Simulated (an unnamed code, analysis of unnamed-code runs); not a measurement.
# The antisite K_Ti in K2TiF6 (P-3m1) at charge −2

Wanted: the geometry of K_Ti at charge −2 in K2TiF6 (P-3m1), and the states that it brings. We take a cell of 54 host atoms with 1 Ti taken out and 1 K put in.

Method: plane-wave PAW DFT, r2SCAN; relaxation and single points of a defect supercell at fixed charge in a uniform background, in the unnamed code.

## (1) Starting point

The cell holds 54 atoms: 13 K, 5 Ti and 36 F. Cell: a = 9.876 Å, b = 9.876 Å, c = 9.207 Å, α = 90.0°, β = 90.0°, γ = 120.0°. It derives from K2TiF6 (space group P-3m1). Nearest the centre at fractional (0.333, 0.667, 0.500): K35 at 0.00 Å, F53 at 1.87 Å, F49 at 1.87 Å, F47 at 1.87 Å, F16 at 1.87 Å, F11 at 1.87 Å, F14 at 1.87 Å, K1 at 3.57 Å. The cell carries charge −2.

Known beforehand: the electronic dielectric constant, (2.35, 2.35, 2.30), and the static one, (9.48, 9.48, 10.72), from a response run on this crystal (DFPT, PBEsol) at that run's own cell.

The cell's shortest repeat is 9.2 Å.

Spin is on, and the cell's moment is fixed at 1 μB.

## (2) Relaxing the atoms, r2SCAN

Random displacements of about 0.05 Å break the site symmetry at the start, so that the relaxation can reach a distorted minimum if there is one. Forces are taken at the zone centre alone. The cell holds 2 electrons more than the neutral one, with a uniform background that keeps it neutral on the whole. The electron count is odd, so at least one spin is unpaired; this run locks the moment at 1 μB.

qm2_M1.relax_smeared/input.yaml

```yaml
crystal:
  lattice:
    - [8.55307385, 4.93811949, 0.0]
    - [-8.55307385, 4.93811949, 0.0]
    - [0.0, 0.0, 9.20712616]
  atoms:
    - { symbol: K, position: [0.0, 0.66666667, 0.35015226] }
    - { symbol: K, position: [0.33333333, 0.33333333, 0.35015226] }
    - { symbol: K, position: [0.66666667, 0.0, 0.35015226] }
    - { symbol: K, position: [0.0, 0.33333333, 0.14984774] }
    - { symbol: K, position: [0.33333333, 0.0, 0.14984774] }
    - { symbol: K, position: [0.66666667, 0.66666667, 0.14984774] }
    - { symbol: Ti, position: [0.0, 0.0, 0.0] }
    - { symbol: Ti, position: [0.33333333, 0.66666667, 0.0] }
    - { symbol: Ti, position: [0.66666667, 0.33333333, 0.0] }
    - { symbol: F, position: [0.15764019, 0.0, 0.38670694] }
    - { symbol: F, position: [0.49097353, 0.66666667, 0.38670694] }
    - { symbol: F, position: [0.82430686, 0.33333333, 0.38670694] }
    - { symbol: F, position: [0.0, 0.15764019, 0.38670694] }
    - { symbol: F, position: [0.33333333, 0.82430686, 0.38670694] }
    - { symbol: F, position: [0.66666667, 0.49097353, 0.38670694] }
    - { symbol: F, position: [0.17569314, 0.50902647, 0.38670694] }
    - { symbol: F, position: [0.50902647, 0.17569314, 0.38670694] }
    - { symbol: F, position: [0.84235981, 0.84235981, 0.38670694] }
    - { symbol: F, position: [0.15764019, 0.15764019, 0.11329306] }
    - { symbol: F, position: [0.49097353, 0.82430686, 0.11329306] }
    - { symbol: F, position: [0.82430686, 0.49097353, 0.11329306] }
    - { symbol: F, position: [0.17569314, 0.66666667, 0.11329306] }
    - { symbol: F, position: [0.50902647, 0.33333333, 0.11329306] }
    - { symbol: F, position: [0.84235981, 0.0, 0.11329306] }
    - { symbol: F, position: [0.0, 0.84235981, 0.11329306] }
    - { symbol: F, position: [0.33333333, 0.50902647, 0.11329306] }
    - { symbol: F, position: [0.66666667, 0.17569314, 0.11329306] }
    - { symbol: K, position: [0.0, 0.66666667, 0.85015226] }
    - { symbol: K, position: [0.33333333, 0.33333333, 0.85015226] }
    - { symbol: K, position: [0.66666667, 0.0, 0.85015226] }
    - { symbol: K, position: [0.0, 0.33333333, 0.64984774] }
    - { symbol: K, position: [0.33333333, 0.0, 0.64984774] }
    - { symbol: K, position: [0.66666667, 0.66666667, 0.64984774] }
    - { symbol: Ti, position: [0.0, 0.0, 0.5] }
    - { symbol: K, position: [0.33333333, 0.66666667, 0.5] }
    - { symbol: Ti, position: [0.66666667, 0.33333333, 0.5] }
    - { symbol: F, position: [0.15764019, 0.0, 0.88670694] }
    - { symbol: F, position: [0.49097353, 0.66666667, 0.88670694] }
    - { symbol: F, position: [0.82430686, 0.33333333, 0.88670694] }
    - { symbol: F, position: [0.0, 0.15764019, 0.88670694] }
    - { symbol: F, position: [0.33333333, 0.82430686, 0.88670694] }
    - { symbol: F, position: [0.66666667, 0.49097353, 0.88670694] }
    - { symbol: F, position: [0.17569314, 0.50902647, 0.88670694] }
    - { symbol: F, position: [0.50902647, 0.17569314, 0.88670694] }
    - { symbol: F, position: [0.84235981, 0.84235981, 0.88670694] }
    - { symbol: F, position: [0.15764019, 0.15764019, 0.61329306] }
    - { symbol: F, position: [0.49097353, 0.82430686, 0.61329306] }
    - { symbol: F, position: [0.82430686, 0.49097353, 0.61329306] }
    - { symbol: F, position: [0.17569314, 0.66666667, 0.61329306] }
    - { symbol: F, position: [0.50902647, 0.33333333, 0.61329306] }
    - { symbol: F, position: [0.84235981, 0.0, 0.61329306] }
    - { symbol: F, position: [0.0, 0.84235981, 0.61329306] }
    - { symbol: F, position: [0.33333333, 0.50902647, 0.61329306] }
    - { symbol: F, position: [0.66666667, 0.17569314, 0.61329306] }
  host:
    repeats: [1, 1, 2]
    atoms:
      - { symbol: K, position: [0.0, 0.66666667, 0.70030452] }
      - { symbol: K, position: [0.33333333, 0.33333333, 0.70030452] }
      # ... 25 more atoms of the perfect host
total_charge: -2
basis:
  ecutwfc: 500
  xc_grid: 2
hamiltonian:
  xc: r2scan
  pseudopotentials: { kind: paw, paw: { folder: soft_1 } }
kpoints:
  mp_grid: { grid: [1, 1, 1] }
magnetization:
  spin_polarized: true
  initial_magnetization: 1
  spin_locking: { lock_magnetization: hard }
scf:
  occupations: { method: fermi_dirac, width: 0.01 }
  max_iter: 60
output:
  forces: true
  charged_corrections:
    epsilon: [2.35, 2.35, 2.3]
    static_epsilon: [9.48, 9.48, 10.72]
    defect_position: [0.333333, 0.666667, 0.5]
relax:
  f_tol: 0.01
  max_steps: 80
  random_displacement: { amplitude: 0.05, seed: 4895 }
checkpoint:
  write: "../qm2_M1.relax_smeared.run"
  compress: false
  write_wavefunctions: true
  write_every: 100000
```

Started as:

```console
dft run input.yaml --threads 4 --pin off --max-ram 11304MiB --backend cpu --events-out ev --progress --plain --runs-dir out
```

Numbers of over 12 decimals in the logs are rounded to 6 here.

Output:

```text
[... repeated set-up lines and file paths are left out, and long positions are rounded to six places ...]
Warning: This run holds its total moment fixed (magnetization.spin_locking.lock_magnetization: hard) and mixes its density by anderson or broyden (scf.mixing.algorithm, typed or taken by auto). [...]
Engine: dft, aarch64-unknown-linux-gnu
Pseudopotentials: kind: paw
Pseudopotential: K, paw, valence charge 9, recommended cutoff 500 eV (meta_gga), soft_1/K.paw
Pseudopotential: Ti, paw, valence charge 12, recommended cutoff 500 eV (meta_gga), soft_1/Ti.paw
Pseudopotential: F, paw, valence charge 7, recommended cutoff 500 eV (meta_gga), soft_1/F.paw
Functional definition: r2SCAN
  parameter k0 = 0.174
  parameter k1 = 0.065
  parameter a1 = 4.9479
  exchange = r2scan_x(k0 = k0, k1 = k1, a1 = a1)
  correlation = r2scan_c
Crystal: 54 atoms, lattice volume = 777.746 Å³
Basis set: ecut = 500 eV, 19761 PW (Γ), exchange–correlation on 150×150×144 points (8 copies of the dense FFT grid, shifted against one another)
Bands: 270, of which v1, the nominal top of the filled ones, is band 216 counted from 1 (215 counted from 0)
Symmetry: 1 space group operations
k-points: 1
Non-local potential: K, projectors of the file, l = 0: 3, l = 1: 2, l = 2: 2
Non-local potential: Ti, projectors of the file, l = 0: 3, l = 1: 2, l = 2: 3, l = 3: 1
Non-local potential: F, projectors of the file, l = 0: 2, l = 1: 2, l = 2: 1
PAW form: soft (Blöchl's): semilocal exchange-correlation on the pseudo side does not see the compensation charge
PAW frozen core: K, regenerated for the run's functional (the file was generated under x = pbe(κ = 0.804, μ = 0.219515), c = pbe(β = 0.066725))
PAW frozen core: Ti, regenerated for the run's functional (the file was generated under x = pbe(κ = 0.804, μ = 0.219515), c = pbe(β = 0.066725))
PAW frozen core: F, regenerated for the run's functional (the file was generated under x = pbe(κ = 0.804, μ = 0.219515), c = pbe(β = 0.066725))
PAW one-centre angular grid: K, 302 points (default); XC on 160 Gauss nodes
PAW one-centre angular grid: Ti, 590 points (default); XC on 160 Gauss nodes
PAW one-centre angular grid: F, 302 points (default); XC on 160 Gauss nodes
Initial density: superposition of atomic densities (chi_scale 0.1, normalization cell, long waves kept (reshape's long-wave potential 0.07 eV rms))
Starting moments: Σ|m| = 1 μB on 54 of 54 sites
Initial wavefunctions: pseudopotential atomic-orbital guess
Functional: x = r2scan, c = r2scan; τ floored in thin density (d = 2e-4 eV/Å³)
SCF iter   1: F=—  HF=-61796.690464 eV  |F-HF|=—  |Δ(HF+E_count)|=         —  Δρ=5.77e-2 (↑5.77e-2 ↓5.76e-2)  dr2=9.78e1  dr2_τ=6.05e-1  dr2_m=2.55e-1  M=1.000 μB ∫|m|=1.051 μB  β_m=1.00  ethr=3.10e-3  ⟨swp⟩=5.0  Hψ=1874  notcnv=0  defer=56
preconditioner: auto → Resta (q_TF=auto, 2.473 Å⁻¹)  ε∞=3.9  [insulator: Δε(μ)=0.028 eV  Ē_g=15.012 eV  σ=0.010 eV  W_gap=0.60  n_scr=198 (ndim 8)  ℏωp=25.4 eV  f_vac=0.000  D(μ)=32.28/eV (n_scr^D=278)  ε∞_Penn≈3.9]
spin=Collinear: Resta preconditioning applied to the charge; magnetization (m = ρ↑ − ρ↓) channel mixes plain (no charge-response kernel on spin).
SCF iter   2: F=—  HF=-61768.188248 eV  |F-HF|=—  |Δ(HF+E_count)|=    2.85e1  Δρ=2.54e-2 (↑2.54e-2 ↓2.53e-2)  dr2=2.98e1  dr2_τ=3.12e-1  dr2_m=1.01e-2  M=1.000 μB ∫|m|=1.100 μB  β_m=1.00  ethr=3.10e-3  ⟨swp⟩=3.0  Hψ=1036  notcnv=0  defer=84  κ⁻¹=1.0e0(r=1)
SCF iter   3: F=—  HF=-61770.056126 eV  |F-HF|=—  |Δ(HF+E_count)|=    1.87e0  Δρ=1.21e-2 (↑1.21e-2 ↓1.21e-2)  dr2=8.40e0  dr2_τ=3.04e-2  dr2_m=5.30e-3  M=1.000 μB ∫|m|=1.113 μB  β_m=1.00  ethr=3.10e-3  ⟨swp⟩=2.0  Hψ=1026  notcnv=0  defer=96  κ⁻¹=3.6e-2(r=2)
SCF iter   4: F=—  HF=-61778.075871 eV  |F-HF|=—  |Δ(HF+E_count)|=    8.02e0  Δρ=6.77e-3 (↑6.73e-3 ↓6.77e-3)  dr2=2.79e0  dr2_τ=1.35e-2  dr2_m=5.04e-4  M=1.000 μB ∫|m|=1.101 μB  β_m=1.00  ethr=1.95e-3  ⟨swp⟩=2.0  Hψ=928  notcnv=0  defer=96  κ⁻¹=1.4e-2(r=3)
SCF iter   5: F=—  HF=-61779.352045 eV  |F-HF|=—  |Δ(HF+E_count)|=    1.28e0  Δρ=9.97e-3 (↑4.36e-3 ↓9.97e-3)  dr2=1.15e0  dr2_τ=2.81e-2  dr2_m=1.48e-1  M=1.000 μB ∫|m|=2.044 μB  β_m=1.00  ethr=6.47e-4  ⟨swp⟩=3.0  Hψ=1032  notcnv=0  defer=98  κ⁻¹=8.2e-3(r=4)
SCF iter   6: F=—  HF=-61779.497771 eV  |F-HF|=—  |Δ(HF+E_count)|=   1.46e-1  Δρ=6.30e-3 (↑3.54e-3 ↓6.30e-3)  dr2=6.04e-1  dr2_τ=1.06e-2  dr2_m=3.58e-2  M=1.000 μB ∫|m|=1.930 μB  β_m=1.00  ethr=2.67e-4  ⟨swp⟩=3.0  Hψ=653  notcnv=0  defer=84  κ⁻¹=1.2e-3(r=5)
SCF iter   7: F=—  HF=-61779.612841 eV  |F-HF|=—  |Δ(HF+E_count)|=         —  Δρ=7.58e-3 (↑3.04e-3 ↓7.58e-3)  dr2=8.59e-1  dr2_τ=1.21e-2  dr2_m=1.05e-1  M=1.000 μB ∫|m|=2.612 μB  β_m=1.00  ethr=1.40e-4  ⟨swp⟩=4.0  Hψ=1007  notcnv=0  defer=84  κ⁻¹=1.2e-3(r=5)
SCF iter   8: F=—  HF=-61779.524802 eV  |F-HF|=—  |Δ(HF+E_count)|=   8.80e-2  Δρ=3.17e-3 (↑1.70e-3 ↓3.17e-3)  dr2=2.09e-1  dr2_τ=2.72e-3  dr2_m=1.33e-2  M=1.000 μB ∫|m|=2.345 μB  β_m=1.00  ethr=1.16e-5  ⟨swp⟩=4.0  Hψ=1070  notcnv=0  defer=80  κ⁻¹=1.2e-3(r=5)
SCF iter   9: F=—  HF=-61779.559332 eV  |F-HF|=—  |Δ(HF+E_count)|=   3.45e-2  Δρ=2.90e-3 (↑1.25e-3 ↓2.90e-3)  dr2=5.44e-2  dr2_τ=1.51e-3  dr2_m=1.27e-2  M=1.000 μB ∫|m|=1.934 μB  β_m=1.00  ethr=1.16e-5  ⟨swp⟩=3.0  Hψ=1052  notcnv=0  defer=80  κ⁻¹=3.5e-4(r=6)
SCF iter  10: F=—  HF=-61779.748905 eV  |F-HF|=—  |Δ(HF+E_count)|=         —  Δρ=6.74e-3 (↑1.67e-3 ↓6.74e-3)  dr2=4.24e-1  dr2_τ=7.90e-3  dr2_m=8.00e-2  M=1.000 μB ∫|m|=1.446 μB  β_m=1.00  ethr=1.16e-5  ⟨swp⟩=3.0  Hψ=1011  notcnv=0  defer=80  κ⁻¹=3.5e-4(r=6)
SCF iter  11: F=—  HF=-61779.563037 eV  |F-HF|=—  |Δ(HF+E_count)|=   1.86e-1  Δρ=3.59e-3 (↑1.25e-3 ↓3.59e-3)  dr2=2.61e-1  dr2_τ=3.23e-3  dr2_m=1.91e-2  M=1.000 μB ∫|m|=1.525 μB  β_m=1.00  ethr=1.16e-5  ⟨swp⟩=4.0  Hψ=1025  notcnv=0  defer=80  κ⁻¹=3.5e-4(r=6)
SCF iter  12: F=—  HF=-61779.577769 eV  |F-HF|=—  |Δ(HF+E_count)|=   1.47e-2  Δρ=1.57e-3 (↑5.49e-4 ↓1.57e-3)  dr2=1.69e-2  dr2_τ=3.67e-4  dr2_m=2.67e-3  M=1.000 μB ∫|m|=1.867 μB  β_m=1.00  ethr=1.16e-5  ⟨swp⟩=3.0  Hψ=1098  notcnv=0  defer=78  κ⁻¹=1.1e-4(r=7)
SCF iter  13: F=—  HF=-61779.582189 eV  |F-HF|=—  |Δ(HF+E_count)|=   4.42e-3  Δρ=1.49e-3 (↑5.73e-4 ↓1.49e-3)  dr2=1.65e-2  dr2_τ=3.07e-4  dr2_m=2.24e-3  M=1.000 μB ∫|m|=1.940 μB  β_m=1.00  ethr=3.93e-6  ⟨swp⟩=2.0  Hψ=994  notcnv=0  defer=78  κ⁻¹=5.4e-5(r=8)
SCF iter  14: F=—  HF=-61779.586393 eV  |F-HF|=—  |Δ(HF+E_count)|=   4.20e-3  Δρ=1.12e-3 (↑5.22e-4 ↓1.12e-3)  dr2=1.31e-2  dr2_τ=2.13e-4  dr2_m=1.38e-3  M=1.000 μB ∫|m|=1.971 μB  β_m=1.00  ethr=3.83e-6  ⟨swp⟩=2.5  Hψ=995  notcnv=0  defer=78  κ⁻¹=3.4e-5(r=8)
[...]
relax step  12: F+E_penalty+E_count = -61790.56269660 eV  Δ(F+E_penalty+E_count) = -2.962e-3 eV  max|allowed force component| = 8.961e-2 eV/Å  Δτ_max = 0.0705 Å  (18 SCF iters, accepted)
relax step  13: F+E_penalty+E_count = -61790.56008230 eV  Δ(F+E_penalty+E_count) = +2.614e-3 eV  max|allowed force component| = 1.949e-1 eV/Å  Δτ_max = 0.1060 Å  (13 SCF iters, dr2 threshold 8.03e-6 eV, rejected (line search))
relax step  14: F+E_penalty+E_count = -61790.56892622 eV  Δ(F+E_penalty+E_count) = -6.230e-3 eV  max|allowed force component| = 1.100e-1 eV/Å  Δτ_max = 0.0472 Å  (17 SCF iters, accepted)
relax step  15: F+E_penalty+E_count = -61790.56656778 eV  Δ(F+E_penalty+E_count) = +2.358e-3 eV  max|allowed force component| = 1.740e-1 eV/Å  Δτ_max = 0.0985 Å  (14 SCF iters, dr2 threshold 1.21e-5 eV, rejected (line search))
relax step  16: F+E_penalty+E_count = -61790.57971471 eV  Δ(F+E_penalty+E_count) = -1.079e-2 eV  max|allowed force component| = 3.318e-2 eV/Å  Δτ_max = 0.0492 Å  (18 SCF iters, accepted)
relax step  17: F+E_penalty+E_count = -61790.58080042 eV  Δ(F+E_penalty+E_count) = -1.086e-3 eV  max|allowed force component| = 2.440e-3 eV/Å  Δτ_max = 0.0174 Å  (16 SCF iters, dr2 threshold 1.00e-7 eV, accepted)
iter 1 solved again at ethr=1.00e-12 eV; its pass at ethr=3.10e-3 eV (dr2=1.11e-10 eV) is discarded
SCF iter   1: F=—  HF=-61790.580800 eV  |F-HF|=—  |Δ(HF+E_count)|=         —  Δρ=5.89e-8 (↑5.83e-8 ↓5.89e-8)  dr2=9.51e-11  dr2_τ=1.40e-12  dr2_m=6.90e-13  M=1.000 μB ∫|m|=1.092 μB  β_m=1.00  ethr=1.00e-12  ⟨swp⟩=2.0  Hψ=1846  notcnv=0  defer=90
SCF iter   2: F=-61790.580800 eV  HF=-61790.580800 eV  |F-HF|=5.79e-9  |Δ(HF+E_count)|=  5.82e-11  Δρ=9.72e-7 (↑5.18e-8 ↓9.72e-7)  dr2=7.61e-9  dr2_τ=1.04e-10  dr2_m=1.64e-9  M=1.000 μB ∫|m|=1.092 μB  ethr=1.00e-12  ⟨swp⟩=1.0  Hψ=1088  notcnv=0
SCF 18 converged in 2 iterations: F = -61790.580800 eV  dr2 = 7.61e-9
relax step  18: F+E_penalty+E_count = -61790.58080042 eV  Δ(F+E_penalty+E_count) = +1.528e-10 eV  max|allowed force component| = 2.441e-3 eV/Å  Δτ_max = 0.0000 Å  (2 SCF iters, accepted)
NSCF: frozen V_eff on 1 k-points
the band table was solved once a step of the walk had ended and its energy, with any forces and stress, was formed, with the checks that follow a solve (2155 applications of the Hamiltonian). They found nothing against the state; [...]
iter 1 solved again at ethr=1.00e-12 eV; its pass at ethr=3.10e-3 eV (dr2=7.74e-11 eV) is discarded
SCF iter   1: F=—  HF=-61790.580800 eV  |F-HF|=—  |Δ(HF+E_count)|=         —  Δρ=4.53e-8 (↑4.17e-8 ↓4.53e-8)  dr2=5.42e-11  dr2_τ=8.06e-13  dr2_m=3.39e-13  M=1.000 μB ∫|m|=1.092 μB  β_m=1.00  ethr=1.00e-12  ⟨swp⟩=2.0  Hψ=1842  notcnv=0
SCF iter   2: F=-61790.580800 eV  HF=-61790.580800 eV  |F-HF|=3.79e-9  |Δ(HF+E_count)|=  7.28e-11  Δρ=7.81e-7 (↑3.88e-8 ↓7.81e-7)  dr2=4.93e-9  dr2_τ=6.67e-11  dr2_m=1.05e-9  M=1.000 μB ∫|m|=1.092 μB  ethr=1.00e-12  ⟨swp⟩=1.0  Hψ=1088  notcnv=0
SCF 19 converged in 2 iterations: F = -61790.580800 eV  dr2 = 4.93e-9
NSCF: frozen V_eff on 1 k-points
the band table was solved once a step of the walk had ended and its energy, with any forces and stress, was formed, with the checks that follow a solve (1650 applications of the Hamiltonian). They found nothing against the state; [...]
SCF converged after 2 iterations
Stability not checked: this state was not tested for a lower state beside it, because the mixer in use, unlike msr1, does not test its closes by its own steps (another_mixer; see scf.mixing.algorithm and scf.lower_state_search)
Magnetization: 1.0000 μB (216.0000 up, 215.0000 down)
Absolute magnetization: 1.0933 μB (∫|ρ↑−ρ↓|, with the PAW one-centre terms)
Spin contamination: 0.0021 ħ² per cell (⟨S²⟩ above its minimum at these occupations)
Per-site moments (μB) at R_I (Å): [(-0.000554659, 1.085556), (-0.000554915, 1.085669), (-0.000554492, 1.085641), [... 51 left out ...]
Free energy (F): -61790.580800 eV
Harris-Foulkes:  -61790.580800 eV  (|F-HF|=3.79e-9)
Internal energy: -61790.562304 eV  (E = F + TS)
E sigma→0 (E₀):  -61790.571552 eV
Entropy (-TS):   -0.018496 eV (-0.343 meV/atom)
Fermi energy:    2.594735 (↑ 4.080395, ↓ 2.594735) eV
--- Per-component energies (eV) ---
  E_band       = -4202.694168
  E_kinetic    = 11905.480260
  E_local      = -35620.710517  (includes V_loc(G=0)·N_el)
  E_nonlocal   = 3561.096069
  E_hartree    = 13363.817855
  E_xc         = -5092.556359
  E_vxc        = -7326.211914  (∫ρ·V_xc dr)
  E_paw        = -22949.768416  (= ΣΔE_a)
  E_vpaw       = -3950.322285  (= ΣTr[D̂ρ^β])
  E_aug_tail   = 0.010211  (compensation charges beyond the density's cutoff)
  E_vtau       = 500.327843  (kinetic-family band-sum trace: ∫τ·v_τ [+ j·A + Jᵃ·Aᵃ] dr)
  E_ewald      = -26952.983615
  E_core_change = -4.947792  (= ΣΔE_core)
  E_smearing   = -0.018496  (= −TS)
  E_closure    = -0.000000  (closes the sum)
  E_deformation_potential = -26.668690  (in the stress; not in F)
  Σ components = -61790.580800   (vs F -61790.580800, Δ=0.00e0)
--- Forces (eV/Å), atoms counted from 1 ---
  atom   1  K      0.00046302    -0.00097687    -0.00094396
  atom   2  K      0.00005264     0.00059400    -0.00041788
  [... 8 atoms left out ...]
  atom  11  F     -0.00043085     0.00187655    -0.00007799
  [... 2 atoms left out ...]
  atom  14  F     -0.00113229    -0.00124993     0.00006970
  [... 1 atom left out ...]
  atom  16  F      0.00173861     0.00008573     0.00018003
  [... 15 atoms left out ...]
  atom  32  K     -0.00039630    -0.00051104     0.00102822
  [... 2 atoms left out ...]
  atom  35  K     -0.00007023    -0.00014717     0.00016481
  [... 11 atoms left out ...]
  atom  47  F     -0.00196905     0.00045685    -0.00018103
  [... 1 atom left out ...]
  atom  49  F      0.00073761    -0.00145986     0.00004338
  [... 3 atoms left out ...]
  atom  53  F      0.00087097     0.00148768    -0.00012517
  [... 1 atom left out ...]
  max |Σ_I F_I| component: 1.99e-3 eV/Å
--- Charged-cell corrections in eV (Makov–Payne, q = -2.000 e, ε = [9.480, 9.480, 10.720]) ---
  F (periodic)     = -61790.580800  (uncorrected; the corrections below are reported, never added to it)
  E_corr1          = +0.906089  (monopole, q²α_M/2ε̄L, of the cell on which ε is isotropic)
  F Makov-Payne    = -61789.674712  (F + E_corr1; no measured alignment; for a localised charge, not one spread in a band: unchecked)
  no potential alignment in this run, which stands beside a crystal: run the host's input off dft write-host-input, and read the two finished runs by dft place-levels (neither reads a slab, a wire or a sheet, whose cell leaves a vacuum)
--- Band table (eV) ---
  k-point 0 ↑: bands = ["-56.6942", "-56.6942", "-56.4480", "-56.1333", [... 262 left out ...] "13.7686", "13.7687", "13.7760", "13.7829"]
  k-point 0 ↓: bands = ["-56.6943", "-56.6942", "-56.4487", "-56.1334", [... 262 left out ...] "13.7718", "13.7718", "13.7856", "13.7857"]
--- Relaxed structure (18 steps of the walk, 16 accepted, 0 SCFs on fresh bases) ---
  F+E_penalty+E_count = -61790.58080042 eV   max|allowed force component| = 2.441e-3 eV/Å
  atoms:
    - { symbol: K, position: [0.013919, 0.659111, 0.364704] }
    - { symbol: K, position: [0.339968, 0.353907, 0.364676] }
    [... 8 atoms left out ...]
    - { symbol: F, position: [0.549657, 0.684113, 0.370509] }
    [... 2 atoms left out ...]
    - { symbol: F, position: [0.314914, 0.864606, 0.370507] }
    [... 1 atom left out ...]
    - { symbol: F, position: [0.134427, 0.449384, 0.370509] }
    [... 15 atoms left out ...]
    - { symbol: K, position: [0.326041, -0.021836, 0.635066] }
    [... 2 atoms left out ...]
    - { symbol: K, position: [0.333008, 0.666036, 0.499890] }
    [... 11 atoms left out ...]
    - { symbol: F, position: [0.531575, 0.882689, 0.629284] }
    [... 1 atom left out ...]
    - { symbol: F, position: [0.116347, 0.647967, 0.629255] }
    [... 3 atoms left out ...]
    - { symbol: F, position: [0.351090, 0.467446, 0.629250] }
    [... 1 atom left out ...]
```

It took 13 min on 4 threads of Arm Neoverse V1, shared host; peak memory 2.1 GiB; 49 min of CPU time.

(Part 1 of 2 ends here.)

[Logs are printed without paths, hosts, clocks, repeated set-up lines and the standing remarks that a program may print on its own settings, such as how far it seeks lower states.]

[Hosts, paths, dates, database ids (printed as entryN), source tags and the programs' standing remarks are cut or masked in the printed files.]

[A defect's name tells the site on which it was built; relaxed atoms can leave that site.]

[For some hosts the program warned that the k-mesh of the response run may be too coarse for force constants and the static dielectric constant; such warnings are not shown here.]
